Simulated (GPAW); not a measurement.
Records of electronic-structure calculations.

```
! title: Near-edge structure at the Cr K edge of SrCrO3 (Pm-3m)
! method: X-ray absorption from dipole matrix elements to empty bands, plane-wave PAW LDA+U (and 1 further level or step)
! program: GPAW 26.7.0
! settings of one run: Hubbard u Cr: 3 eV, absorber element Cr, edge K, core hole XCH, cutoff 500 eV, 6×6×6 k-mesh, smearing width 0.1 eV, collinear spin, charge keyword -1 e, hole distance 5.506 Å, k mesh spectrum 6×6×6, empty bands 83, core width tabulated 1.08 eV, starting moments 0 0 3 -3 0 0 0 0 0 0 μB
! cost: 6 runs, 7.1 min in all on 4 MPI ranks of Intel Xeon 6975P-C (Granite Rapids), shared host (the runs of this entry)
! notes: 1 further run of this session is left out of this account as redundant. The unit cell’s mesh shows no gap over 0.35 eV. That is right for a metallic compound; for a small-gap or correlated insulator it would be the fault of the functional or of the assumed magnetic order, and the hole would be screened too well. The holes are only 5.5 Å apart, so the shape is probably not converged with cell size; no larger cell was run here. The structure is a computed Materials Project entry and may be a hypothetical form.
! absorber and edge: Cr K, atom 3 of the ground-state input (counted from 1)
! surroundings: 6 O at 1.95 Å (octahedral, site symmetry m-3m)
! highest intensity below 24 eV: 15.7 eV above the zero, height 3.31
! photon energy of the zero (spin-polarised hole, raw): 5970.4 eV (LDA puts this hole about 15 eV below PBE, itself good to a few eV)
CELL_PARAMETERS angstrom
3.89320 3.89320 0.00000
0.00000 3.89320 3.89320
3.89320 0.00000 3.89320
ATOMIC_POSITIONS crystal
Sr 0.25000 0.25000 0.25000
Sr 0.75000 0.75000 0.75000
Cr 0.00000 0.00000 0.00000
Cr 0.50000 0.50000 0.50000
O 0.75000 0.25000 0.25000
O 0.25000 0.75000 0.75000
O 0.25000 0.25000 0.75000
O 0.75000 0.75000 0.25000
O 0.25000 0.75000 0.25000
O 0.75000 0.25000 0.75000
```

[Logs are printed without paths, hosts, clocks, repeated set-up lines and the standing remarks that a program may print on its own settings, such as how far it seeks lower states.]

[Hosts, paths, dates, database ids (printed as entryN), source tags and the programs' standing remarks are cut or masked in the printed files.]

[Lists of maxima count a maximum above −3 eV only where it reaches 4 % of the highest in the window and stands out from its surroundings by 2 % of it (1.5 % where it reaches 55 %); shoulders and weaker maxima are passed over, and of the rest the first, up to two pre-edge ones and the few strongest are named.]
